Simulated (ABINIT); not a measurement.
# How the form of the self-energy moves the gap of LiF (P6_3mc), part 2 of 2

Wanted: the gap of LiF (P6_3mc) under several approximations, with cost.

ABINIT 10.8.3.22 (patched build); LDA and many-body steps on it, plane waves. Known limits of the many-body steps: not at the basis limit; coarse k mesh.

So far. Step 6 (G0W0, von der Linden-Horsch plasmon pole): Against G0W0 in ABINIT (3×3×2 mesh, 39 bands, screening to 122.5 eV, Godby-Needs plasmon pole), the gap moves by +0.218 eV. Step 7 (G0W0, Engel-Farid plasmon pole): Against G0W0 in ABINIT (3×3×2 mesh, 39 bands, screening to 122.5 eV, Godby-Needs plasmon pole), the gap moves by +0.032 eV.

## 8. One-shot SEX

This step: one-shot SEX on LDA, plane waves, norm-conserving pseudopotentials.

run.abi reads:

```
acell 3*1.0 Angstrom
rprim 
  3.060939817494 -0.000000000024 0.000000000000
  -1.530469908727 2.650851641417 0.000000000000
  0.000000000000 0.000000000000 4.807324570000
ntypat 2
znucl 3 9
natom 4
typat 1 1 2 2
xred 
  0.333333333333 0.666666666667 0.381154260000
  0.666666666667 0.333333333333 0.881154260000
  0.333333333333 0.666666666667 0.993843740000
  0.666666666667 0.333333333333 0.493843740000
pp_dirpath "pseudos"
pseudos "Li.upf, F.upf"
ecut 36
ngkpt 3 3 2
nshiftk 1
shiftk 0 0 0
kptopt 1
chksymbreak 0
istwfk *1
occopt 1
irdwfk 1
optdriver 4
nband 39
gwcalctyp 6
ecutsigx 36
symsigma 1
nkptgw 1
kptgw 
  0.0000000000 0.0000000000 0.0000000000
bdgw 
  8 12
ecuteps 4.5
irdscr 1
indata_prefix "in"
outdata_prefix "out"
tmpdata_prefix "tmp"
```

On the command line:

```bash
$ abinit run.abi > log
```

Numbers of over 12 decimals in the logs are rounded to 6 here.

The log of the run:

```text
.Version 10.8.3.22 of ABINIT. v10.8.2 released Aug 2026.

 Symmetries : space group P6_3 m c (#186); Bravais hP (primitive hexag.)
[... echo of the input left out ...]
== DATASET  1 ==================================================================
-   mpi_nproc: 1, omp_nthreads: -1 (-1 if OMP is not activated)

--- !DatasetInfo
iteration_state: {dtset: 1, }
dimensions: {natom: 4, nkpt: 6, mband: 39, nsppol: 1, nspinor: 1, nspden: 1, mpw: 2730, }
cutoff_energies: {ecut:  36.0, pawecutdg:  -1.0, }
[...]
10  -2.751 -22.530 -30.170  11.861   1.000   0.000 -18.309   4.221   1.469
       11   4.878  -9.847  -4.920   1.495   1.000   0.000  -3.426   6.422  11.299
       12   9.090 -12.247  -6.707   2.378   1.000   0.000  -4.328   7.918  17.008

== END DATASET(S) ==============================================================
================================================================================

 -outvars: echo values of variables after computation  --------
           etotal      0.0000000000E+00
            nband          39
             nkpt           6
          spgroup         186
 [... the other variables as echoed above ...]

 Calculation completed.
```

Run time: 1.9 s. Hardware: 1 MPI rank of Arm Neoverse V1, shared host; peak memory 0.12 GiB.

This step gave:

```
quasiparticle gap on the points computed              : 9.83 eV
starting gap on the mesh                              : 7.629 eV
k of the valence top                                  : 0, 0, 0
k of the conduction bottom                            : 0, 0, 0
least direct quasiparticle gap on the computed points : 9.83 eV
```

Against G0W0 in ABINIT (3×3×2 mesh, 39 bands, screening to 122.5 eV, Godby-Needs plasmon pole), the gap moves by −2.372 eV.

## 9. One-shot COHSEX

This step: one-shot COHSEX on LDA, plane waves, norm-conserving pseudopotentials.

run.abi, as its differences from that of step 8:

```diff
@@ -27,3 +27,3 @@
 nband 39
-gwcalctyp 6
+gwcalctyp 7
 ecutsigx 36
```

On the command line:

```bash
$ abinit run.abi > log
```

The log of the run:

```text
.Version 10.8.3.22 of ABINIT. v10.8.2 released Aug 2026.

 Symmetries : space group P6_3 m c (#186); Bravais hP (primitive hexag.)
[... echo of the input left out ...]
== DATASET  1 ==================================================================
-   mpi_nproc: 1, omp_nthreads: -1 (-1 if OMP is not activated)

--- !DatasetInfo
iteration_state: {dtset: 1, }
dimensions: {natom: 4, nkpt: 6, mband: 39, nsppol: 1, nspinor: 1, nspden: 1, mpw: 2730, }
cutoff_energies: {ecut:  36.0, pawecutdg:  -1.0, }
[...]
10  -2.751 -22.530 -30.170   3.249   1.000   0.000 -26.921  -4.392  -7.143
       11   4.878  -9.847  -4.920  -3.168   1.000   0.000  -8.088   1.759   6.637
       12   9.090 -12.247  -6.707  -3.150   1.000   0.000  -9.857   2.390  11.480

== END DATASET(S) ==============================================================
================================================================================

 -outvars: echo values of variables after computation  --------
           etotal      0.0000000000E+00
            nband          39
             nkpt           6
          spgroup         186
 [... the other variables as echoed above ...]

 Calculation completed.
```

Run time: 1.9 s. Hardware: 1 MPI rank; peak memory 0.12 GiB.

Numbers from this step:

* quasiparticle gap on the points computed: 13.78 eV
* starting gap on the mesh: 7.629 eV
* k of the valence top: 0, 0, 0
* k of the conduction bottom: 0, 0, 0
* least direct quasiparticle gap on the computed points: 13.78 eV

Against G0W0 in ABINIT (3×3×2 mesh, 39 bands, screening to 122.5 eV, Godby-Needs plasmon pole), the gap moves by +1.578 eV.

## 10. One-shot Hartree-Fock

This step: one-shot Hartree-Fock on LDA, plane waves, norm-conserving pseudopotentials.

run.abi, as its differences from that of step 9:

```diff
@@ -26,4 +26,4 @@
 optdriver 4
-nband 39
-gwcalctyp 7
+nband 14
+gwcalctyp 5
 ecutsigx 36
@@ -35,4 +35,4 @@
   8 12
-ecuteps 4.5
-irdscr 1
+ixc_sigma 40
+fftgw 31
 indata_prefix "in"
```

On the command line:

```bash
$ abinit run.abi > log
```

The log of the run:

```text
.Version 10.8.3.22 of ABINIT. v10.8.2 released Aug 2026.

 Symmetries : space group P6_3 m c (#186); Bravais hP (primitive hexag.)
[... echo of the input left out ...]
== DATASET  1 ==================================================================
-   mpi_nproc: 1, omp_nthreads: -1 (-1 if OMP is not activated)

--- !DatasetInfo
iteration_state: {dtset: 1, }
dimensions: {natom: 4, nkpt: 6, mband: 14, nsppol: 1, nspinor: 1, nspden: 1, mpw: 2730, }
cutoff_energies: {ecut:  36.0, pawecutdg:  -1.0, }
[...]
10  -2.751 -22.530 -30.170   0.000   1.000   0.000 -30.170  -7.640 -10.391
       11   4.878  -9.847  -4.920   0.000   1.000   0.000  -4.920   4.927   9.805
       12   9.090 -12.247  -6.707   0.000   1.000   0.000  -6.707   5.540  14.630

== END DATASET(S) ==============================================================
================================================================================

 -outvars: echo values of variables after computation  --------
           etotal      0.0000000000E+00
            nband          14
             nkpt           6
          spgroup         186
 [... the other variables as echoed above ...]

 Calculation completed.
```

It took 1.8 s on 1 MPI rank; peak memory 0.11 GiB.

Numbers from this step:

```
quasiparticle gap on the points computed              : 20.20 eV
starting gap on the mesh                              : 7.629 eV
k of the valence top                                  : 0, 0, 0
k of the conduction bottom                            : 0, 0, 0
least direct quasiparticle gap on the computed points : 20.20 eV
```

Against G0W0 in ABINIT (3×3×2 mesh, 39 bands, screening to 122.5 eV, Godby-Needs plasmon pole), the gap moves by +7.994 eV.

## 11. Screening, 3×3×2 mesh, 39 bands, screening to 122.5 eV

This step: RPA screening on LDA, plane waves, norm-conserving pseudopotentials.

run.abi, as its differences from that of step 10:

```diff
@@ -25,14 +25,14 @@
 irdwfk 1
-optdriver 4
-nband 14
-gwcalctyp 5
-ecutsigx 36
-symsigma 1
-nkptgw 1
-kptgw 
-  0.0000000000 0.0000000000 0.0000000000
-bdgw 
-  8 12
-ixc_sigma 40
-fftgw 31
+optdriver 3
+nband 39
+ecuteps 4.5
+inclvkb 2
+awtr 1
+symchi 1
+gwcalctyp 2
+nfreqre 16
+freqremax 40 eV
+nfreqim 8
+spmeth 1
+nomegasf 120
 indata_prefix "in"
```

On the command line:

```bash
$ abinit run.abi > log
```

The log of the run:

```text
.Version 10.8.3.22 of ABINIT. v10.8.2 released Aug 2026.

 Symmetries : space group P6_3 m c (#186); Bravais hP (primitive hexag.)
[... echo of the input left out ...]
== DATASET  1 ==================================================================
-   mpi_nproc: 1, omp_nthreads: -1 (-1 if OMP is not activated)

--- !DatasetInfo
iteration_state: {dtset: 1, }
dimensions: {natom: 4, nkpt: 6, mband: 39, nsppol: 1, nspinor: 1, nspden: 1, mpw: 2730, }
cutoff_energies: {ecut:  36.0, pawecutdg:  -1.0, }
electrons: {nelect:   2.00000000E+01, charge:   0.00000000E+00, occopt:   1.00000000E+00, tsmear:   1.00000000E-02, }

 SCREENING: Calculation of the susceptibility and dielectric matrices

 Based on a program developped by R.W. Godby, V. Olevano, G. Onida, and L. Reining.
 Incorporated in ABINIT by V. Olevano, G.-M. Rignanese, and M. Torrent.
.Using double precision arithmetic ; gwpc =  8

[... cell and pseudopotentials left out ...]
--------------------------------------------------------------------------------

 ==== K-mesh for the wavefunctions ====
 Number of points in the irreducible wedge :     6
[... list of points left out ...]
 Together with 12 symmetry operations and time-reversal symmetry
 yields    18 points in the full Brillouin Zone.

 ==== Q-mesh for the screening function ====
 Number of points in the irreducible wedge :     6
[... list of points left out ...]
 Together with 12 symmetry operations and time-reversal symmetry
 yields    18 points in the full Brillouin Zone.

 setmesh: FFT mesh size selected  =    20x   20x   36
          total number of points  =        14400

 vcoul_init : cutoff-mode = AUXILIARY_FUNCTION
 q-points for optical limit:   1
     1)      0.000010    0.000020    0.000030

- screening: taking advantage of time-reversal symmetry
- Maximum band index for partially occupied states nbvw = 10
- Remaining bands to be divided among processors   nbcw = 29
- Number of bands treated by each node ~29

 Number of electrons calculated from density =   20.0000; Expected =   20.0000
 average of density, n =  0.075978
 r_s =    1.4647
 omega_plasma =   26.5889 [eV]

 calculating chi0 at frequencies [eV] :
  1    0.000000E+00    0.000000E+00
  2    2.666667E+00    0.000000E+00
  3    5.333333E+00    0.000000E+00
[...]
23    0.000000E+00    6.771732E+01
 24    0.000000E+00    9.534672E+01

--------------------------------------------------------------------------------
  q-point number  1        q = ( 0.000000, 0.000000, 0.000000) [r.l.u.]
--------------------------------------------------------------------------------
[... chi0 elements left out ...]
  [... further frequencies ...]

 No. of calculated frequencies >  15, stop printing
 For q-point:  0.000010 0.000020 0.000030
  dielectric constant =   1.8619
  dielectric constant without local fields =   1.9450

  Average fulfillment of the sum rule on Im[epsilon] for q-point    1 :     35.89  [%]
[... wings left out ...]
  q-point number  2        q = ( 0.333333, 0.000000, 0.000000) [r.l.u.]
--------------------------------------------------------------------------------
[... chi0 elements left out ...]
  [... further frequencies ...]

 No. of calculated frequencies >  15, stop printing
  Average fulfillment of the sum rule on Im[epsilon] for q-point    2 :     43.68  [%]

 [... 4 further q-points ...]
```

Wall time 7.7 s (1 MPI rank); peak memory 0.15 GiB.

Numbers from this step:

```yaml
eps_infinity_with_local_fields_on_this_mesh_along_the_program_s_q_direction: 1.862
the_same_without_local_fields: 1.945
plasma_frequency: 26.59 eV
plane_waves_in_the_screening_matrix: 111
```

## 12. G0W0, contour deformation

This step: G0W0 on LDA, plane waves, norm-conserving pseudopotentials.

run.abi, as its differences from that of step 11:

```diff
@@ -25,14 +25,14 @@
 irdwfk 1
-optdriver 3
+optdriver 4
 nband 39
+gwcalctyp 2
+ecutsigx 36
+symsigma 1
+nkptgw 1
+kptgw 
+  0.0000000000 0.0000000000 0.0000000000
+bdgw 
+  8 12
 ecuteps 4.5
-inclvkb 2
-awtr 1
-symchi 1
-gwcalctyp 2
-nfreqre 16
-freqremax 40 eV
-nfreqim 8
-spmeth 1
-nomegasf 120
+irdscr 1
 indata_prefix "in"
```

On the command line:

```bash
$ abinit run.abi > log
```

The log of the run:

```text
.Version 10.8.3.22 of ABINIT. v10.8.2 released Aug 2026.

 Symmetries : space group P6_3 m c (#186); Bravais hP (primitive hexag.)
[... echo of the input left out ...]
== DATASET  1 ==================================================================
-   mpi_nproc: 1, omp_nthreads: -1 (-1 if OMP is not activated)

--- !DatasetInfo
iteration_state: {dtset: 1, }
dimensions: {natom: 4, nkpt: 6, mband: 39, nsppol: 1, nspinor: 1, nspden: 1, mpw: 2730, }
cutoff_energies: {ecut:  36.0, pawecutdg:  -1.0, }
[...]
9  -2.904 -22.386 -30.091   4.740   0.816  -0.226 -24.804  -2.418  -5.322
[...]
12   9.090 -12.247  -6.707  -2.323   0.877  -0.140  -9.425   2.821  11.911
       12   0.000   0.000   0.000  -0.002   0.000   0.000  -0.002  -0.002  -0.002

== END DATASET(S) ==============================================================
================================================================================

 -outvars: echo values of variables after computation  --------
           etotal      0.0000000000E+00
            nband          39
             nkpt           6
          spgroup         186
 [... the other variables as echoed above ...]

 Calculation completed.
```

Wall time 2.4 s (1 MPI rank); peak memory 0.15 GiB.

Numbers from this step:

```
G0W0 gap on the points computed              : 12.18 eV
starting gap on the mesh                     : 7.629 eV
k of the valence top                         : 0, 0, 0
k of the conduction bottom                   : 0, 0, 0
least direct G0W0 gap on the computed points : 12.18 eV
```

Against G0W0 in ABINIT (3×3×2 mesh, 39 bands, screening to 122.5 eV, Godby-Needs plasmon pole), the gap moves by −0.017 eV.

## 13. Screening, 3×3×2 mesh, 39 bands, screening to 122.5 eV

This step: RPA screening on LDA, plane waves, norm-conserving pseudopotentials.

run.abi, as its differences from that of step 12:

```diff
@@ -25,14 +25,11 @@
 irdwfk 1
-optdriver 4
+optdriver 3
 nband 39
-gwcalctyp 2
-ecutsigx 36
-symsigma 1
-nkptgw 1
-kptgw 
-  0.0000000000 0.0000000000 0.0000000000
-bdgw 
-  8 12
 ecuteps 4.5
-irdscr 1
+inclvkb 2
+awtr 1
+symchi 1
+gwcalctyp 1
+nfreqre 0
+nfreqim 16
 indata_prefix "in"
```

On the command line:

```bash
$ abinit run.abi > log
```

The log of the run:

```text
.Version 10.8.3.22 of ABINIT. v10.8.2 released Aug 2026.

 Symmetries : space group P6_3 m c (#186); Bravais hP (primitive hexag.)
[... echo of the input left out ...]
== DATASET  1 ==================================================================
-   mpi_nproc: 1, omp_nthreads: -1 (-1 if OMP is not activated)

--- !DatasetInfo
iteration_state: {dtset: 1, }
dimensions: {natom: 4, nkpt: 6, mband: 39, nsppol: 1, nspinor: 1, nspden: 1, mpw: 2730, }
cutoff_energies: {ecut:  36.0, pawecutdg:  -1.0, }
[...]
No. of calculated frequencies >  15, stop printing
 For q-point:  0.000010 0.000020 0.000030
  dielectric constant =   1.8611
  dielectric constant without local fields =   1.9441

  Average fulfillment of the sum rule on Im[epsilon] for q-point    1 :     35.89  [%]
[... wings left out ...]
  q-point number  2        q = ( 0.333333, 0.000000, 0.000000) [r.l.u.]
--------------------------------------------------------------------------------
[... chi0 elements left out ...]
  [... further frequencies ...]

 No. of calculated frequencies >  15, stop printing
  Average fulfillment of the sum rule on Im[epsilon] for q-point    2 :     43.68  [%]

 [... 4 further q-points ...]
```

Wall time 10 s (1 MPI rank); peak memory 0.13 GiB.

This step gave:

```yaml
eps_infinity_with_local_fields_on_this_mesh_along_the_program_s_q_direction: 1.861
the_same_without_local_fields: 1.944
plasma_frequency: 26.59 eV
plane_waves_in_the_screening_matrix: 111
```

## 14. G0W0, analytic continuation

This step: G0W0 on LDA, plane waves, norm-conserving pseudopotentials.

run.abi, as its differences from that of step 13:

```diff
@@ -25,11 +25,16 @@
 irdwfk 1
-optdriver 3
+optdriver 4
 nband 39
+gwcalctyp 1
+ecutsigx 36
+symsigma 1
+nkptgw 1
+kptgw 
+  0.0000000000 0.0000000000 0.0000000000
+bdgw 
+  8 12
 ecuteps 4.5
-inclvkb 2
-awtr 1
-symchi 1
-gwcalctyp 1
-nfreqre 0
-nfreqim 16
+irdscr 1
+nomegasi 12
+omegasimax 25 eV
 indata_prefix "in"
```

On the command line:

```bash
$ abinit run.abi > log
```

The log of the run:

```text
.Version 10.8.3.22 of ABINIT. v10.8.2 released Aug 2026.

 Symmetries : space group P6_3 m c (#186); Bravais hP (primitive hexag.)
[... echo of the input left out ...]
== DATASET  1 ==================================================================
-   mpi_nproc: 1, omp_nthreads: -1 (-1 if OMP is not activated)

--- !DatasetInfo
iteration_state: {dtset: 1, }
dimensions: {natom: 4, nkpt: 6, mband: 39, nsppol: 1, nspinor: 1, nspden: 1, mpw: 2730, }
cutoff_energies: {ecut:  36.0, pawecutdg:  -1.0, }
[...]
9  -3.967 -22.386 -30.091   4.741   0.815  -0.227 -24.752  -2.366  -6.333
[...]
12   8.027 -12.247  -6.707  -2.304   0.882  -0.133  -9.425   2.821  10.848
       12   0.000   0.000   0.000  -0.016  -0.004  -0.005  -0.029  -0.029  -0.029

== END DATASET(S) ==============================================================
================================================================================

 -outvars: echo values of variables after computation  --------
           etotal      0.0000000000E+00
            nband          39
             nkpt           6
          spgroup         186
 [... the other variables as echoed above ...]

 Calculation completed.
```

Run time: 2.8 s. Hardware: 1 MPI rank; peak memory 0.14 GiB.

Numbers from this step:

```
G0W0 gap on the points computed              : 12.10 eV
starting gap on the mesh                     : 7.629 eV
k of the valence top                         : 0, 0, 0
k of the conduction bottom                   : 0, 0, 0
least direct G0W0 gap on the computed points : 12.10 eV
```

Against G0W0 in ABINIT (3×3×2 mesh, 39 bands, screening to 122.5 eV, Godby-Needs plasmon pole), the gap moves by −0.101 eV.

## 15. Side by side

Times are wall times on 1 MPI rank of Arm Neoverse V1, shared host, good to a factor of about two. A run's time includes the screening step that it read.

```
                                     run   mesh  bands  screening cutoff (eV)  DFT gap (eV)  gap on the mesh (eV)  direct (eV)  ε∞ used   time
          G0W0, Godby-Needs plasmon pole  3×3×2     39                  122.5         7.629                12.202       12.202     1.86  9.1 s
      G0W0, Hybertsen-Louie plasmon pole  3×3×2     39                  122.5         7.629                12.895       12.895     1.86  9.1 s
G0W0, von der Linden-Horsch plasmon pole  3×3×2     39                  122.5         7.629                12.420       12.420     1.86  8.7 s
          G0W0, Engel-Farid plasmon pole  3×3×2     39                  122.5         7.629                12.234       12.234     1.86  8.7 s
                            one-shot SEX  3×3×2     39                  122.5         7.629                 9.830        9.830     1.86  8.4 s
                         one-shot COHSEX  3×3×2     39                  122.5         7.629                13.780       13.780     1.86  8.4 s
                   one-shot Hartree-Fock  3×3×2      -                      -         7.629                20.196       20.196        -  1.8 s
               G0W0, contour deformation  3×3×2     39                  122.5         7.629                12.185       12.185     1.86   10 s
             G0W0, analytic continuation  3×3×2     39                  122.5         7.629                12.101       12.101     1.86   13 s
```

## 16. Summary of results

* G0W0, Godby-Needs plasmon pole: 12.202 eV
* G0W0, Hybertsen-Louie plasmon pole: 12.895 eV
* G0W0, von der Linden-Horsch plasmon pole: 12.420 eV
* G0W0, Engel-Farid plasmon pole: 12.234 eV
* one-shot SEX: 9.830 eV
* one-shot COHSEX: 13.780 eV
* one-shot Hartree-Fock: 20.196 eV
* G0W0, contour deformation: 12.185 eV
* G0W0, analytic continuation: 12.101 eV
* known limits: not at the basis limit; coarse k mesh

G0W0, Hybertsen-Louie plasmon pole: +0.693 eV against G0W0, Godby-Needs plasmon pole. G0W0, von der Linden-Horsch plasmon pole: +0.218 eV against G0W0, Godby-Needs plasmon pole. G0W0, Engel-Farid plasmon pole: +0.032 eV against G0W0, Godby-Needs plasmon pole. One-shot SEX: −2.372 eV against G0W0, Godby-Needs plasmon pole. One-shot COHSEX: +1.578 eV against G0W0, Godby-Needs plasmon pole. One-shot Hartree-Fock: +7.994 eV against G0W0, Godby-Needs plasmon pole. G0W0, contour deformation: −0.017 eV against G0W0, Godby-Needs plasmon pole. G0W0, analytic continuation: −0.101 eV against G0W0, Godby-Needs plasmon pole. Bare exchange alone opens the gap to 20.20 eV; against G0W0, correlation takes back 7.99 eV. Static COHSEX lies above G0W0: it lacks the factor Z and overstates the Coulomb hole of the filled states. Bands and cutoff are finite, so the gap is not at the basis limit. The miss can reach some tenths of an eV and take either sign; the mesh is an error of its own. In the G0W0 runs levels were corrected at 1 k point alone, so a gap called «on the mesh» is the least over those, and an edge elsewhere would be missed. The 3×3×2 mesh is coarse for this cell, which bears on the long-range parts of exchange and screening.

[Paths, hosts, dates, memory and timing lines, banners, echoed tables and standing remarks are left out of the program output.]

[Logs are printed without paths, hosts, clocks, repeated set-up lines and the standing remarks that a program may print on its own settings, such as how far it seeks lower states.]

[Runs of the session that timed out or met a known fault of the program may be left out.]

[Hosts, paths, dates, database ids (printed as entryN), source tags and the programs' standing remarks are cut or masked in the printed files.]

[G0W0 gaps are taken among the corrected bands and points alone; a level outside them can change the order at an edge.]

[Where the unnamed code stands beside ABINIT at settings called matched, ABINIT's density can come from a denser mesh and the files from another edition; pairs whose starting gaps differed by over 0.03 eV were left out, so agreement reads better than it is.]
